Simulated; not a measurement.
# BaBr2 (Pnma): V_Br (site 1), q = 0, part 2 of 2

Aim: the structure, spin and electronic states of V_Br (site 1) in BaBr2 (Pnma) with charge 0. The model is a cell of 48 host atoms with 1 Br taken out.

Plane-wave PAW DFT, PBEsol; relaxation and single points of a defect supercell.

So far: Starting point; Relaxing the atoms, PBEsol.

## Step 3: Levels and charges at this geometry

Level of this step: plane-wave PAW DFT, PBEsol; single point of a neutral defect supercell on the structure relaxed with PBEsol.

Defect states can disperse in a cell of this size, so the energy is taken again at a 2×2×2 shifted mesh, on the relaxed structure. This run also reports how far each state near the gap is spread, and the spin density at the nuclei.

The sampling is now a 2×2×2 shifted mesh.

q0_M1.point/input.yaml reads:

```yaml
crystal:
  checkpoint: "../q0_M1.relax.run"
  host: checkpoint
basis:
  ecutwfc: 420
  xc_grid: 2
hamiltonian:
  xc: pbesol
kpoints:
  mp_grid: { grid: [2, 2, 2], shift: [0.5, 0.5, 0.5] }
magnetization:
  spin_polarized: true
  initial_magnetization: 1
  spin_locking: { lock_magnetization: hard }
scf:
  occupations: { method: fermi_dirac, width: 0.01 }
  max_iter: 100
output:
  forces: true
  eigenvalues: true
  charged_corrections:
    epsilon: [3.83, 3.85, 3.88]
    static_epsilon: [11.31, 10.18, 11.19]
    defect_position: [0.450637, 0.625, 0.330853]
  eigenstates: { localisation: true }
  populations: true
  efg: {}
  band_densities: [{ bands: [v1, v1] }, { bands: [c1, c1] }]
  write_density: true
  write_potential: true
  volumetric_format: npy
checkpoint:
  read: "../q0_M1.relax.run"
  write: "../q0_M1.point.run"
  compress: false
  write_wavefunctions: false
  write_every: 100000
```

Run with:

```sh
dft run input.yaml --threads 4 --pin off --max-ram 6594MiB --backend cpu --events-out ev --progress --plain --runs-dir out
```

Numbers of over 12 decimals in the logs are rounded to 6 here.

The log of the run:

```text
[...]
crystal.checkpoint: the structure is that of <dir>, a `relax` run, at its step 4: its result, under pbesol at a charge of 0 e; 47 atoms read, 0 with a starting moment; crystal.structure_sha256 for this input is
Ba: output.efg is read without spin–orbit coupling, which moves field gradients at and beside such atoms by some per cent and up to a factor of two; PAW files take it under magnetization.noncollinear and magnetization.spin_orbit
[...]
Crystal: 47 atoms, lattice volume = 1571.826 Å³
Basis set: ecut = 420 eV, 30695 PW (Γ), exchange–correlation on 240×180×144 points (8 copies of the dense FFT grid, shifted against one another)
Bands: 236, of which v1, the nominal top of the filled ones, is band 189 counted from 1 (188 counted from 0)
Symmetry: 1 space group operations
[...]
k-points: 4 of 8 (time reversal used)
[...]
Stability of the state it starts from, as read at its close in the collinear treatment: not read negative (Ritz values of 1 − χ₀K, real part plus size of imaginary part, from 1.1 to 2.0, by its mixing steps under no symmetry); [...]
Starting moments: Σ|m| = 1 μB on 47 of 47 sites; this step starts from the density that it was given
[...]
iter 1 solved again at ethr=2.30e-6 eV; its pass at ethr=3.10e-3 eV (dr2=8.66e-3 eV) is discarded
[...]
SCF iter   6: F=-178736.546740 eV  HF=-178736.546740 eV  |F-HF|=3.09e-9  |Δ(HF+E_count)|=   1.31e-9  Δρ=5.23e-7 (↑5.09e-7 ↓5.23e-7)  dr2=3.46e-8  dr2_m=1.06e-10  M=1.000 μB ∫|m|=1.023 μB  ethr=2.65e-11  ⟨swp⟩=15.4  Hψ=15483  notcnv=0
SCF 1 converged in 6 iterations: F = -178736.546740 eV  dr2 = 3.46e-8
[...]
SCF converged after 6 iterations
[...]
Magnetization: 1.0000 μB (189.0000 up, 188.0000 down)
Absolute magnetization: 1.0251 μB (∫|ρ↑−ρ↓|, with the PAW one-centre terms)
[...]
Per-site moments (μB) at R_I (Å): [(0.00207324, 1.318671), (0.000892378, 1.321384), (0.000420691, 1.312992), [... 44 left out ...]
Free energy (F): -178736.546740 eV
[...]
Internal energy: -178736.546740 eV  (E = F + TS)
E sigma→0 (E₀):  -178736.546740 eV
Fermi energy:    8.200327 (↑ 8.258771, ↓ 6.336798) eV
[...]
--- Forces (eV/Å), atoms counted from 1 ---
  atom   1  Ba    -0.04468854    -0.01061827    -0.02401452
  atom   2  Ba    -0.03635022    -0.00078047    -0.02837218
  [... 1 atom left out ...]
  atom   4  Ba     0.03442786    -0.01439359     0.02725404
  [... 2 atoms left out ...]
  atom   7  Ba     0.05498202    -0.01999805    -0.01686028
  atom   8  Ba     0.05444324     0.01939031    -0.01641868
  [... 7 atoms left out ...]
  atom  16  Br    -0.02885104    -0.00338913    -0.03600065
  atom  17  Br    -0.02859737     0.00390155    -0.03469639
  [... 3 atoms left out ...]
  atom  21  Br    -0.00474165     0.02223984     0.02674680
  [... 1 atom left out ...]
  atom  23  Br     0.00470327     0.00067446    -0.01358500
  [... 2 atoms left out ...]
  atom  26  Ba     0.03326907     0.01465014     0.02612584
  [... 1 atom left out ...]
  atom  28  Ba    -0.01792395     0.00041410    -0.01786640
  [... 15 atoms left out ...]
  atom  44  Br    -0.00435710    -0.02279819     0.02588045
  [... 3 atoms left out ...]
  max |Σ_I F_I| component: 1.75e-5 eV/Å
--- PAW observables at the nuclei: V_zz in 10²¹ V/m², potentials from the cell's mean, atoms counted from 1 ---
  [... 6 lines on atoms farther from the defect left out ...]
  atom   4  Ba V_zz =    -4.076103   η = 0.4426   by run symmetry: allowed
            electrostatic potential = -9621.058338 V   contact ρ = 2062634.039120 e/Å³   contact ρ_s (e/Å³): all electrons +0.201038, valence +0.195320
  [... 4 lines on atoms farther from the defect left out ...]
  atom   7  Ba V_zz =    -5.089982   η = 0.4756   by run symmetry: allowed
[...]
atom   8  Ba V_zz =    -5.092573   η = 0.4760   by run symmetry: allowed
[...]
atom  16  Br V_zz =    +4.836317   η = 0.0852   by run symmetry: allowed
[...]
atom  17  Br V_zz =    +4.836387   η = 0.0816   by run symmetry: allowed
[...]
atom  21  Br V_zz =    +4.075550   η = 0.5565   by run symmetry: allowed
[...]
atom  23  Br V_zz =    +4.838762   η = 0.1560   by run symmetry: allowed
[...]
atom  26  Ba V_zz =    -4.080996   η = 0.4411   by run symmetry: allowed
[...]
atom  28  Ba V_zz =    +5.947786   η = 0.8481   by run symmetry: allowed
[...]
atom  44  Br V_zz =    +4.077934   η = 0.5581   by run symmetry: allowed
[...]
--- Band table (eV; the first three rows and the last of 8) ---
[...]
[... further k-points left out ...]
--- Löwdin populations: 47 sites ---
  site symbol       q [e]    m [muB]
     0     Ba      8.4042     0.0013
     1     Ba      8.4040     0.0019
  [... 1 atom left out ...]
     3     Ba      8.4174     0.0339
  [... 2 atoms left out ...]
     6     Ba      8.4490     0.0816
     7     Ba      8.4494     0.0821
  [... 7 atoms left out ...]
    15     Br      7.6646     0.0035
    16     Br      7.6646     0.0035
  [... 3 atoms left out ...]
    20     Br      7.6643     0.0047
  [... 1 atom left out ...]
    22     Br      7.6664     0.0058
  [... 2 atoms left out ...]
    25     Ba      8.4174     0.0339
  [... 1 atom left out ...]
    27     Ba      8.4578     0.0937
  [... 15 atoms left out ...]
    43     Br      7.6643     0.0047
  [... 3 atoms left out ...]
  spilling = 0.012310 (of n_electrons = 377.000000)
--- Band densities, each state counted as filled ---
  window                                       electrons  max residual (eV)  cut levels
  bands: [v1, v1]                    1.000000 + 1.000000             3.5e-4           0
  bands: [c1, c1]                    1.000000 + 1.000000             3.4e-4           0
```

The job ended after 5.1 min (4 threads of Arm Neoverse V1, shared host; peak memory 4.8 GiB).

Reading the cycles: dr2 is the Hartree energy of the density residual (eV), the measure of convergence; HF is the Harris–Foulkes estimate of the energy, which meets the free energy F at convergence.

Under PBEsol at a 2×2×2 shifted mesh the largest force component on this structure is 0.06 eV/Å.

From eigenstates.tsv, first k-point; energies on the run's zero. The participation number counts the atoms that a state is spread over, of 47; bands count from 0.

```tsv
spin	band	energy (eV)	occupation	participation	largest share on	share
down	182	4.035	1.00	17.2	Br42	0.13
down	183	4.067	1.00	24.5	Br40	0.07
down	184	4.108	1.00	26.9	Br9	0.07
down	185	4.123	1.00	28.5	Br36	0.06
down	186	4.138	1.00	27.7	Br45	0.06
down	187	4.157	1.00	24.5	Br32	0.06
down	188	8.522	0.00	19.5	Ba28	0.11
down	189	8.689	0.00	36.5	Ba7	0.05
down	190	9.030	0.00	34.2	Ba26	0.06
down	191	9.052	0.00	35.0	Ba2	0.06
down	192	9.081	0.00	33.2	Ba1	0.07
up	183	4.065	1.00	24.6	Br40	0.07
up	184	4.104	1.00	26.8	Br9	0.07
up	185	4.121	1.00	28.5	Br36	0.06
up	186	4.137	1.00	27.9	Br45	0.06
up	187	4.156	1.00	24.4	Br32	0.06
up	188	7.862	1.00	11.0	Ba28	0.16
up	189	8.629	0.00	40.0	Ba3	0.04
up	190	8.972	0.00	29.5	Ba26	0.08
up	191	9.027	0.00	36.7	Ba2	0.05
up	192	9.062	0.00	32.9	Ba1	0.07
up	193	9.165	0.00	32.2	Ba8	0.07
```

Under PBEsol at the first k-point of a 2×2×2 shifted mesh, the highest filled state is spin up, spread over 11 of 47 atoms, and the lowest empty one, 0.66 eV above it, is spin down, spread over 19 of 47 atoms.

Valence electrons by atom (Löwdin), nearest atoms first, with the excess over far atoms of the same element, which can also hold differences between inequivalent host sites (the log counts sites from 0):

```tsv
atom	distance from the centre (Å)	electrons	excess
Ba28	3.32	8.458	0.054
Ba7	3.41	8.449	0.045
Ba8	3.42	8.449	0.045
Br21	3.67	7.664	-0.004
Br44	3.68	7.664	-0.005
Br16	3.72	7.665	-0.004
Br17	3.72	7.665	-0.004
Ba4	3.79	8.417	0.013
```

The atoms' spheres hold 0.19 of the 1 μB, none over 0.04 μB.

Contact couplings A = (2/3) μ0 ge μB gN μN ρs / (2S h), for each element's most abundant magnetic isotope:

```tsv
atom	isotope	distance from the centre (Å)	contact spin density (e/Å³)	A (MHz)
Ba8	137Ba	3.42	1.19	88.5
Ba7	137Ba	3.41	1.19	87.8
Ba28	137Ba	3.32	1.11	82.2
Br23	79Br	3.92	0.254	42.2
Br44	79Br	3.68	0.206	34.3
Br21	79Br	3.67	0.206	34.3
Br16	79Br	3.72	0.192	32.0
Br17	79Br	3.72	0.191	31.9
Ba1	137Ba	6.93	0.259	19.2
Ba24	137Ba	6.93	0.256	19.0
```

Spin density in the ac plane at fractional y = 0.625, through the centre, with atoms of Ba and Br within 0.45 Å of it.

Ten even steps from '0' (-0.07 × 1e-2 e/Å³) to '9' (2.51 × 1e-2 e/Å³), each cell a mean:
```
00000000000000000000000000000000000000000000
00000000000000000000000000000000000000000000
00000000000000000000000000000000000000000000
00000000000000000000000000000000000000000000
00000000000000000000000001111000000000000000
00000000000000000000000012321100000000000000
00000000000000000000000004642100000000000000
00000000110000000000001003652100000000000000
00000000111000000000000101121000000000000000
00000000110000000112210000000000000000000000
00000000000000001234455200100000000000000000
00000000000000012456788510000000000000000000
00000000000000134678998631000000000000000000
00000000000001246899998631000000000000000000
00000000000002357999997532100000000000000000
00000000000012357899987532100000000000000000
00000000000001356788876532100000000000000000
00000000000001234566665432100000000000000000
00000000000000123345555432100000000000000000
00000000000000011233343321100000000000000000
00000000000000001112222211000000000000000000
00000000000000000001111110000000000000000000
00000000000000000000000000000000000000000000
00000000000000000000000000000000000000000000
```
Columns run along a (16.3 Å), rows up along c (9.8 Å). Atoms in or near the plane, at fractional coordinates: Ba at (0.31, 0.89), Ba at (0.06, 0.62), Br at (0.20, 0.17), Br at (0.01, 0.93), Br at (0.26, 0.57), Ba at (0.81, 0.88), Ba at (0.56, 0.62), Br at (0.70, 0.17), Br at (0.95, 0.33), Br at (0.51, 0.93), Br at (0.76, 0.57).

Valence density in the ac plane at fractional y = 0.625, through the centre, with atoms of Ba and Br within 0.45 Å of it. It is the smooth field of the valence electrons, not physical close to the nuclei.

Ten even steps from '0' (0.0 e/Å³) to '9' (1.3 e/Å³), each cell a mean:
```
67730000000268862002586773000000025885200258
14731000001597795112771484100000159889511376
67730000001693397212586773000000169339721268
76310000001598895101256641000000159779510135
22100000000258852000012210000000026886200011
01110000000012210000000111000000012321000000
13553100000111000000001455310000111100000000
38998410013442100000014999830002343200000000
69549620147886200000027945951025788510000001
69559621267358310000027946951137636730000001
38998410267358310000014899731137636730000000
13443100147886200000001344210015788510000000
00000000013432100000000000000001343200000111
10000000000110000000000000000000010000013553
31000000000000000000000000000000000000137787
51000000000000000000000000000000000000158338
41000001111000000000000000000011100000148558
20000013553100000000000000001355310000025776
10000137777410000000000000013777741000002332
00000158337510000000000000014833751000000000
00000148558510000000000000014855851000000000
00000025775210000000000000002577631000000000
21100001232100000000012210000133210000000001
66310000000112210001257641000000001221000125
```
Columns run along a (16.3 Å), rows up along c (9.8 Å). Atoms in or near the plane, at fractional coordinates: Ba at (0.31, 0.89), Ba at (0.06, 0.62), Br at (0.20, 0.17), Br at (0.01, 0.93), Br at (0.26, 0.57), Ba at (0.81, 0.88), Ba at (0.56, 0.62), Br at (0.70, 0.17), Br at (0.95, 0.33), Br at (0.51, 0.93), Br at (0.76, 0.57).

Electrostatic potential energy in the ac plane at fractional y = 0.625, through the centre, with atoms of Ba and Br within 0.45 Å of it. With pseudopotentials it is smooth inside the atoms' cores, unlike the true potential.

Ten even steps from '0' (-64 eV) to '9' (11 eV), each cell a mean:
```
01599999999865568999720058999999986556899972
00389999998643346899600038999999864334689950
01599999998643346899720158999999864334689972
56899999998643346899976689999999864334689997
99999999999865568999999999999999986556899999
99889999999988889999999988999999998878999999
87667899999999999999998766789999999999999999
75445789998889999999987544579999888999999998
64334689985237999999985333468997424799999998
64334689961003899999985433468995000499999998
75445789961003899999987544579995000499999999
87767899985237999999998777889997423799999999
99999999999889999999999999999999888999999999
99999999999999999999999999999999999999998778
89999999999999999999999999999999999999985114
79999999999999999999999999999999999999972001
89999999999999999999999999999999999999983002
99999998778999999999999999999877899999997446
99999984114899999999999999998511489999999999
99999981001799999999999999998200179999999999
99999983002799999999999999998300279999999999
99999997447999999999999999999744799999999999
99999999999999999999999999999999999999999999
67899999999988889999975689999999998888999997
```
Columns run along a (16.3 Å; values clipped at the 3rd and 97th percentile), rows up along c (9.8 Å). Atoms in or near the plane, at fractional coordinates: Ba at (0.31, 0.89), Ba at (0.06, 0.62), Br at (0.20, 0.17), Br at (0.01, 0.93), Br at (0.26, 0.57), Ba at (0.81, 0.88), Ba at (0.56, 0.62), Br at (0.70, 0.17), Br at (0.95, 0.33), Br at (0.51, 0.93), Br at (0.76, 0.57).

From the caveats of place-levels on the PBEsol run of this state at a 2×2×2 shifted mesh, each cut to its opening words:

- charge 0 (1 μB): its displacements don't fall off away from the defect: farther atoms stand 0.025 Å off the host's places

## Step 4: Summary of results

| Property | Result |
| --- | --- |
| charge | 0 |
| total moment | 1.00 μB, locked in the input |
| energy gained in the first finished relaxation of this state as set up | 0.12 eV, from the randomly displaced start |
| largest displacement from the ideal sites | 0.10 Å |
| atoms nearest to the centre | Ba 3.32, Ba 3.41, Ba 3.42, Br 3.67, Br 3.68, Br 3.72, Br 3.72 Å |
| highest filled state at the first k-point | spin up, spread over 11 of 47 atoms |
| lowest empty state at the first k-point | 0.66 eV above it, spin down, spread over 19 of 47 atoms |
| largest contact hyperfine coupling | 88 MHz (137Ba, Ba8) |

At charge 0 the cell relaxes by 0.12 eV from its start (a figure that depends in part on that start) in its first finished relaxation; after the last one (PBEsol) atoms stand up to 0.10 Å from the ideal sites; at the first k-point the highest filled state is spread over 11 of 47 atoms and the lowest empty one lies 0.66 eV above it. place-levels (PBEsol) holds charge 0 at 1 μB, and puts (+1/0) at 3.76 eV and (0/−1) at 4.28 eV (with band filling) above the valence top, with a gap of 4.17 eV. The energy fell by 0.121 eV from the randomly displaced start; against the sites as typed, Br16 ends farthest off, by 0.10 Å, once the mean shift is taken out. Limits: PBEsol makes the gap too small and tends to spread out bound carriers; spin–orbit coupling, which can matter with heavy atoms, is left out.

[Logs are printed without paths, hosts, clocks, repeated set-up lines and the standing remarks that a program may print on its own settings, such as how far it seeks lower states.]

[Hosts, paths, dates, database ids (printed as entryN), source tags and the programs' standing remarks are cut or masked in the printed files.]

[A defect's name tells the site on which it was built; relaxed atoms can leave that site.]

[For some hosts the program warned that the k-mesh of the response run may be too coarse for force constants and the static dielectric constant; such warnings are not shown here.]
